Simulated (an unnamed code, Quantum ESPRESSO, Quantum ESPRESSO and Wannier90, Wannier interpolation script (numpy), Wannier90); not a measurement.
# NbRh: spin Hall conductivity from Wannier functions

How well does NbRh turn a charge current into a spin current?

Program: Quantum ESPRESSO and Wannier90. Level of theory: PBE, plane waves, spinors with spin–orbit coupling; Wannier interpolation. Results are calculated unless marked as measured.

## (1) Starting point

The structure is tetragonal, space group P4/mmm (No. 123). The conventional cell has a = 2.842 Å, b = 2.842 Å, c = 3.809 Å, α = 90.00°, β = 90.00°, γ = 90.00°. Nearest to Nb lie 8 Rh at 2.77 Å and 4 Nb at 2.84 Å. Nearest to Rh lie 8 Nb at 2.77 Å and 4 Rh at 2.84 Å. Farther neighbours are not listed.

The cell is taken from the Crystallography Open Database. 

## (2) SCF on spinors

A spin Hall current needs spin–orbit coupling here, so the states are spinors from the start. The run fixes the density and the energy scale for the windows of the Wannier step.

File scf.in:

```
&control
  calculation = 'scf', prefix = 'w', outdir = './tmp', pseudo_dir = './pseudo'
/
&system
  ibrav = 0, nat = 2, ntyp = 2
  ecutwfc = 90
  occupations = 'smearing', smearing = 'fd', degauss = 0.003675
  nbnd = 55
  noncolin = .true., lspinorb = .true.
/
&electrons
  conv_thr = 1e-09, mixing_beta = 0.4, mixing_mode = 'plain', electron_maxstep = 100
/
CELL_PARAMETERS angstrom
 2.84200000 0.00000000 0.00000000
 0.00000000 2.84200000 0.00000000
 0.00000000 0.00000000 3.80900000
ATOMIC_SPECIES
 Nb 1.0 Nb.upf
 Rh 1.0 Rh.upf
ATOMIC_POSITIONS crystal
 Nb 0.00000000 0.00000000 0.00000000
 Rh 0.50000000 0.50000000 0.50000000
K_POINTS automatic
 9 9 8 0 0 0
```

Started as:

```
OMP_NUM_THREADS=1 mpirun -n 2 pw.x -nk 2 -in scf.in > scf.out
```

The program printed:

```text
[excerpt: banner, timings and solver notes left out]
Program PWSCF v.7.5 starts
     bravais-lattice index     =            0
     lattice parameter (alat)  =       5.3706  a.u.
     unit-cell volume          =     207.6136 (a.u.)^3
     number of atoms/cell      =            2
     number of atomic types    =            2
     number of electrons       =        30.00
     number of Kohn-Sham states=           55
     kinetic-energy cutoff     =      90.0000  Ry
     charge density cutoff     =     360.0000  Ry
     scf convergence threshold =      1.0E-09
     mixing beta               =       0.4000
     number of iterations used =            8  plain     mixing
     Exchange-correlation= PBE
                           (   1   4   3   4   0   0   0)
     Non magnetic calculation with spin-orbit
     celldm(1)=   5.370602  celldm(2)=   0.000000  celldm(3)=   0.000000
     celldm(4)=   0.000000  celldm(5)=   0.000000  celldm(6)=   0.000000
     crystal axes: (cart. coord. in units of alat)
               a(1) = (   1.000000   0.000000   0.000000 )
               a(2) = (   0.000000   1.000000   0.000000 )
               a(3) = (   0.000000   0.000000   1.340253 )
     reciprocal axes: (cart. coord. in units 2 pi/alat)
               b(1) = (  1.000000  0.000000  0.000000 )
               b(2) = (  0.000000  1.000000  0.000000 )
               b(3) = (  0.000000  0.000000  0.746128 )
     PseudoPot. # 1 for Nb read from file:
     ./pseudo/Nb.upf
     Pseudo is Norm-conserving + core correction, Zval = 13.0
     Generated using ONCVPSP code by D. R. Hamann
     PseudoPot. # 2 for Rh read from file:
     ./pseudo/Rh.upf
     Pseudo is Norm-conserving + core correction, Zval = 17.0
     Generated using ONCVPSP code by D. R. Hamann
     atomic species   valence    mass     pseudopotential
     Nb               13.00     1.00000     Nb( 1.00)
     Rh               17.00     1.00000     Rh( 1.00)
     16 Sym. Ops., with inversion, found
   Cartesian axes
     site n.     atom                  positions (alat units)
         1        Nb     tau(   1) = (   0.0000000   0.0000000   0.0000000  )
         2        Rh     tau(   2) = (   0.5000000   0.5000000   0.6701267  )
     number of k points=    75  Fermi-Dirac smearing, width (Ry)=  0.0037
                       cart. coord. in units 2pi/alat
        k(    1) = (   0.0000000   0.0000000   0.0000000), wk =   0.0015432
        k(    2) = (   0.0000000   0.0000000   0.0932659), wk =   0.0030864
[... cut ...]
   -24.2668 -24.2668 -11.5567 -11.5567  -9.6458  -9.6458  -9.2917  -9.2917
    16.1231  16.1231  16.2116  16.2116  16.6139  16.6139  16.7487  16.7487
    20.5562  20.5562  20.8253  20.8253  21.2422  21.2422  21.8957  21.8957
    24.2553  24.2553  26.2415  26.2415  27.6847  27.6847  28.8235  28.8235
    30.5290  30.5290  32.8318  32.8318  33.8591  33.8591  34.1017  34.1017
    35.5815  35.5815  36.4441  36.4441  43.1531  43.1532  44.1051
          k = 0.4444 0.4444 0.2798 (  3011 PWs)   bands (ev):
   -57.4972 -57.4972 -33.6628 -33.6628 -28.1671 -28.1671 -24.2944 -24.2944
   -24.2687 -24.2687 -11.5655 -11.5655  -9.6518  -9.6518  -9.3107  -9.3107
    16.6354  16.6354  16.9007  16.9007  17.2434  17.2434  17.3906  17.3906
    19.4911  19.4911  19.6256  19.6256  20.2908  20.2908  21.5651  21.5651
    23.8677  23.8677  26.3537  26.3537  29.1821  29.1821  29.9635  29.9635
    30.5083  30.5083  31.8551  31.8551  33.2142  33.2142  33.9896  33.9896
    35.4210  35.4210  36.5084  36.5084  43.0937  43.0937  43.8418
          k = 0.4444 0.4444-0.3731 (  3010 PWs)   bands (ev):
   -57.4972 -57.4972 -33.6624 -33.6624 -28.1673 -28.1673 -24.2939 -24.2939
   -24.2695 -24.2695 -11.5692 -11.5692  -9.6543  -9.6543  -9.3186  -9.3186
    16.8844  16.8844  17.4040  17.4040  17.7415  17.7415  17.8378  17.8378
    18.8142  18.8142  18.9364  18.9364  19.6914  19.6914  21.5126  21.5126
    23.6727  23.6727  26.3786  26.3786  29.5112  29.5112  30.3943  30.3943
    31.1406  31.1406  31.9499  31.9499  32.1753  32.1753  33.9979  33.9979
    35.2412  35.2412  36.4861  36.4861  43.1691  43.1691  43.8428
     the Fermi energy is    20.9444 ev
!    total energy              =    -359.19606706 Ry
     estimated scf accuracy    <          5.8E-10 Ry
     smearing contrib. (-TS)   =      -0.00124769 Ry
     internal energy E=F+TS    =    -359.19481937 Ry
     The total energy is F=E-TS. E is the sum of the following terms:
     one-electron contribution =     -72.96212323 Ry
     hartree contribution      =      56.89535148 Ry
     xc contribution           =     -64.06797315 Ry
     ewald contribution        =    -279.06007447 Ry
     convergence has been achieved in   9 iterations
     XML data file, charge density, pseudopotentials, collected wavefunctions
     Called by init_run:
     Called by electrons:
     Called by c_bands:
     Called by *egterg:
     Called by h_psi:
                                        0.00s GPU  (    1437 calls)
     General routines
     Parallel routines
=------------------------------------------------------------------------------=
   JOB DONE.
=------------------------------------------------------------------------------=
=------------------------------------------------------------------------------=
   JOB DONE.
=------------------------------------------------------------------------------=
```

Run time: 3.3 min. Hardware: 2 MPI ranks of Arm Neoverse V1, shared host; 6.5 min of CPU time.

This step gave:

| Item | Value |
| --- | --- |
| Fermi energy | 20.94 eV |

The run, held to time reversal, converged; its Fermi energy lies at 20.94 eV on this program's zero.

## (3) Reference path

A path that lies mostly off the mesh serves as the test of the interpolation.

File bands.in:

```
&control
  calculation = 'bands', prefix = 'w', outdir = './tmp', pseudo_dir = './pseudo', verbosity = 'low'
/
&system
  ibrav = 0, nat = 2, ntyp = 2
  ecutwfc = 90
  occupations = 'smearing', smearing = 'fd', degauss = 0.003675
  nbnd = 55
  noncolin = .true., lspinorb = .true.
/
&electrons
  conv_thr = 1e-09, mixing_beta = 0.4, mixing_mode = 'plain', electron_maxstep = 100, diago_full_acc = .true.
/
CELL_PARAMETERS angstrom
 2.84200000 0.00000000 0.00000000
 0.00000000 2.84200000 0.00000000
 0.00000000 0.00000000 3.80900000
ATOMIC_SPECIES
 Nb 1.0 Nb.upf
 Rh 1.0 Rh.upf
ATOMIC_POSITIONS crystal
 Nb 0.00000000 0.00000000 0.00000000
 Rh 0.50000000 0.50000000 0.50000000
K_POINTS crystal_b
6
 0.00000000 0.00000000 0.00000000 10
 0.00000000 0.50000000 0.00000000 10
 0.50000000 0.50000000 0.00000000 10
 0.00000000 0.00000000 0.00000000 10
 0.00000000 0.00000000 0.50000000 10
 0.00000000 0.50000000 0.50000000 10
```

Started as:

```
OMP_NUM_THREADS=1 mpirun -n 2 pw.x -nk 2 -in bands.in > bands.out
```

The program printed:

```text
[excerpt: banner, timings and solver notes left out]
[banner, memory and clock lines left out]
     bravais-lattice index     =            0
     lattice parameter (alat)  =       5.3706  a.u.
     unit-cell volume          =     207.6136 (a.u.)^3
     number of atoms/cell      =            2
     number of atomic types    =            2
     number of electrons       =        30.00
     number of Kohn-Sham states=           55
     kinetic-energy cutoff     =      90.0000  Ry
     charge density cutoff     =     360.0000  Ry
     Exchange-correlation= PBE
[...]
-57.5142 -57.5142 -33.7676 -33.7676 -28.1262 -28.1262 -24.3120 -24.3120
   -24.1378 -24.1378 -11.4102 -11.4102  -9.5267  -9.5267  -8.8777  -8.8777
    15.6246  15.6246  15.8557  15.8557  18.3112  18.3112  18.4618  18.4618
    18.6524  18.6524  20.5215  20.5215  21.9516  21.9516  22.0179  22.0179
    22.5476  22.5476  24.1306  24.1306  25.0637  25.0637  25.2276  25.2276
    31.3233  31.3233  32.0260  32.0260  34.3984  34.3984  34.4808  34.4808
    38.8961  38.8961  39.8369  39.8369  41.7581  41.7581  42.4797
     XML data file, pseudopotentials, collected wavefunctions
                                        0.00s GPU  (    1050 calls)
                                        0.00s GPU  (    1050 calls)
```

Wall time 1.7 min (2 MPI ranks); 3.3 min of CPU time.

## (4) Non-self-consistent run

This interface needs every point of a uniform mesh, without symmetry, and many empty states for the outer window.

File nscf.in:

```
&control
  calculation = 'nscf', prefix = 'w', outdir = './tmp', pseudo_dir = './pseudo', verbosity = 'low'
/
&system
  ibrav = 0, nat = 2, ntyp = 2
  ecutwfc = 90
  occupations = 'smearing', smearing = 'fd', degauss = 0.003675
  nbnd = 90
  noncolin = .true., lspinorb = .true.
  nosym = .true., noinv = .true.
/
&electrons
  conv_thr = 1e-09, mixing_beta = 0.4, mixing_mode = 'plain', electron_maxstep = 100, diago_full_acc = .true.
/
CELL_PARAMETERS angstrom
 2.84200000 0.00000000 0.00000000
 0.00000000 2.84200000 0.00000000
 0.00000000 0.00000000 3.80900000
ATOMIC_SPECIES
 Nb 1.0 Nb.upf
 Rh 1.0 Rh.upf
ATOMIC_POSITIONS crystal
 Nb 0.00000000 0.00000000 0.00000000
 Rh 0.50000000 0.50000000 0.50000000
K_POINTS crystal
100
 0.0000000000 0.0000000000 0.0000000000 0.01000000
 0.0000000000 0.0000000000 0.2500000000 0.01000000
 0.0000000000 0.0000000000 0.5000000000 0.01000000
 ... (the rest of the uniform mesh)
```

Started as:

```
OMP_NUM_THREADS=1 mpirun -n 2 pw.x -nk 2 -in nscf.in > nscf.out
```

The program printed:

```text
[excerpt: banner, timings and solver notes left out]
[banner, memory and clock lines left out]
     bravais-lattice index     =            0
     lattice parameter (alat)  =       5.3706  a.u.
     unit-cell volume          =     207.6136 (a.u.)^3
     number of atoms/cell      =            2
     number of atomic types    =            2
     number of electrons       =        30.00
     number of Kohn-Sham states=           90
     kinetic-energy cutoff     =      90.0000  Ry
     charge density cutoff     =     360.0000  Ry
[...]
Dense  grid:    23927 G-vectors     FFT dimensions: (  36,  36,  45)
     The potential is recalculated from file :
     ./tmp/w.save/charge-density
     Starting wfcs are   40 randomized atomic wfcs +   50 random wfcs
     Band Structure Calculation
     End of band structure calculation
     Number of k-points >= 100: set verbosity='high' to print the bands.
     the Fermi energy is    21.0529 ev
     (compare with:    20.9444 eV, computed in scf)
     XML data file, pseudopotentials, collected wavefunctions
                                        0.00s GPU  (    1885 calls)
                                        0.00s GPU  (    1885 calls)
```

The job ended after 6.9 min (2 MPI ranks).

## (5) Overlaps, projections and spin matrices

Overlaps between neighbouring points give spreads and the position operator; the spin matrices serve the spin current.

File pw2wan.in:

```
&inputpp
  outdir = './tmp', prefix = 'w', seedname = 'w'
  write_mmn = .true., write_amn = .true., write_spn = .true., spn_formatted = .true.
/
```

Started as:

```
OMP_NUM_THREADS=1 mpirun -n 2 pw2wannier90.x -in pw2wan.in > pw2wannier90.out
```

The program printed:

```text
[excerpt: banner, timings and solver notes left out]
[banner, memory and clock lines left out]
     Reading nscf_save data
     ./tmp/w.save/
     IMPORTANT: XC functional enforced from input :
     Exchange-correlation= PBE
                           (   1   4   3   4   0   0   0)
     Any further DFT definition will be discarded
     Please, verify this is what you really want
     Reading collected, re-writing distributed wavefunctions
      Spin CASE ( non-collinear )
  Wannier mode is: standalone
  -----------------
  *** Reading nnkp
  -----------------
[...]
0.000000    0.000000    0.000000  1  1  1    1.000000
[... cut ...]
  *** Compute  A projections
  Number of local k points =      100
  AMN calculated
  ---------------
  *** Compute  M
  ---------------
  Number of local k points =      100
  MMN calculated
  ------------------
  *** Compute  Spin
  ------------------
  Number of local k points =      100
  SPIN calculated
  *** Orbital terms are not computed
  *** SHC terms are not computed
  ----------------
  *** Write bands
  ----------------
  *** Plot info is not printed
  *** Parity info is not printed
  ------------
  *** Stop pp
  ------------
     Internal routines:
     Internal routines:
```

Elapsed: 83 s, on 2 MPI ranks.

## (6) Wannier90

The subspace is chosen for smoothness across the zone with the frozen states kept; with no localisation steps the functions are the projections of the trial orbitals on that subspace.

File w.win:

```
num_wann = 36
num_bands = 74
exclude_bands = 1-16
dis_win_max = 62.14
dis_froz_max = 23.94
dis_num_iter = 100
dis_conv_tol = 1e-7
dis_mix_ratio = 0.8
num_iter = 0
conv_tol = 1e-6
conv_window = 4
num_print_cycles = 50
guiding_centres = true
spinors = true
spn_formatted = true
write_u_matrices = true
begin projections
f=0.000000,0.000000,0.000000:s;p;d
f=0.500000,0.500000,0.500000:s;p;d
end projections
begin unit_cell_cart
ang
 2.84200000 0.00000000 0.00000000
 0.00000000 2.84200000 0.00000000
 0.00000000 0.00000000 3.80900000
end unit_cell_cart
begin atoms_frac
Nb 0.00000000 0.00000000 0.00000000
Rh 0.50000000 0.50000000 0.50000000
end atoms_frac
mp_grid = 5 5 4
begin kpoints
 0.0000000000 0.0000000000 0.0000000000
 0.0000000000 0.0000000000 0.2500000000
 0.0000000000 0.0000000000 0.5000000000
 ... (the rest of the uniform mesh)
end kpoints
```

Started as:

```
OMP_NUM_THREADS=1 mpirun -n 2 wannier90.x w > wannier90.out
```

The program printed:

```text
[excerpt: banners, tables of k-points and intermediate centres left out]
                                    SYSTEM
                                    ------
                              Lattice Vectors (Ang)
                    a_1     2.842000   0.000000   0.000000
                    a_2     0.000000   2.842000   0.000000
                    a_3     0.000000   0.000000   3.809000
                   Unit Cell Volume:      30.76516  (Ang^3)
                        Reciprocal-Space Vectors (Ang^-1)
                    b_1     2.210832   0.000000   0.000000
                    b_2     0.000000   2.210832   0.000000
                    b_3     0.000000   0.000000   1.649563
 *----------------------------------------------------------------------------*
 |   Site       Fractional Coordinate          Cartesian Coordinate (Ang)     |
 +----------------------------------------------------------------------------+
 | nb   1   0.00000   0.00000   0.00000   |    0.00000   0.00000   0.00000    |
 | rh   1   0.50000   0.50000   0.50000   |    1.42100   1.42100   1.90450    |
 *----------------------------------------------------------------------------*
                                ------------
                                K-POINT GRID
[... cut ...]
  WF centre and spread   18  ( -0.000000, -0.000000, -0.000000 )     1.12623278
  WF centre and spread   19  (  1.421000,  1.421000,  1.904500 )     2.01916157
  WF centre and spread   20  (  1.421000,  1.421000,  1.904500 )     2.01916157
  WF centre and spread   21  (  1.421000,  1.421000,  1.904500 )     2.22564104
  WF centre and spread   22  (  1.421000,  1.421000,  1.904500 )     2.22564104
  WF centre and spread   23  (  1.421000,  1.421000,  1.904500 )     2.07946751
  WF centre and spread   24  (  1.421000,  1.421000,  1.904500 )     2.07946751
  WF centre and spread   25  (  1.421000,  1.421000,  1.904500 )     2.07946751
  WF centre and spread   26  (  1.421000,  1.421000,  1.904500 )     2.07946751
  WF centre and spread   27  (  1.421000,  1.421000,  1.904500 )     0.78021227
  WF centre and spread   28  (  1.421000,  1.421000,  1.904500 )     0.78021227
  WF centre and spread   29  (  1.421000,  1.421000,  1.904500 )     0.78054608
  WF centre and spread   30  (  1.421000,  1.421000,  1.904500 )     0.78054608
  WF centre and spread   31  (  1.421000,  1.421000,  1.904500 )     0.78054608
  WF centre and spread   32  (  1.421000,  1.421000,  1.904500 )     0.78054608
  WF centre and spread   33  (  1.421000,  1.421000,  1.904500 )     0.75618402
  WF centre and spread   34  (  1.421000,  1.421000,  1.904500 )     0.75618402
  WF centre and spread   35  (  1.421000,  1.421000,  1.904500 )     0.75732013
  WF centre and spread   36  (  1.421000,  1.421000,  1.904500 )     0.75732013
  Sum of centres and spreads ( 25.578000, 25.578000, 34.281000 )    55.94575395
         Spreads (Ang^2)       Omega I      =    32.617522487
        ================       Omega D      =     0.000474574
                               Omega OD     =    23.327756893
    Final Spread (Ang^2)       Omega Total  =    55.945753953
 Writing checkpoint file w.chk... done
 *---------------------------------------------------------------------------*
 |                               PLOTTING                                    |
 *---------------------------------------------------------------------------*
 *===========================================================================*
 *===========================================================================*
 All done: wannier90 exiting
```

Wannier90's subspace iteration was stopped at its cap, which is common practice; the check of the interpolation is the first test of the model.

This step gave:

| Quantity | Value |
| --- | --- |
| gauge-invariant spread | 32.62 Å² |
| diagonal spread | 4.75e-4 Å² |
| off-diagonal spread | 23.33 Å² |
| total spread | 55.95 Å² |

(Part 1 of 2 ends here.)

[Logs and program files are shortened in this print: banners, set-up blocks, solver, clock and traceback lines can be left out without a mark of their own.]

[Logs are printed without paths, hosts, clocks, repeated set-up lines and the standing remarks that a program may print on its own settings, such as how far it seeks lower states.]

[Hosts, paths, dates, database ids (printed as entryN), source tags and the programs' standing remarks are cut or masked in the printed files.]

[Where a cell is said to come from a database of computed structures, the database is the Materials Project.]

[Lattice constants of own cells that a recipe calls measured were typed without a cited source.]
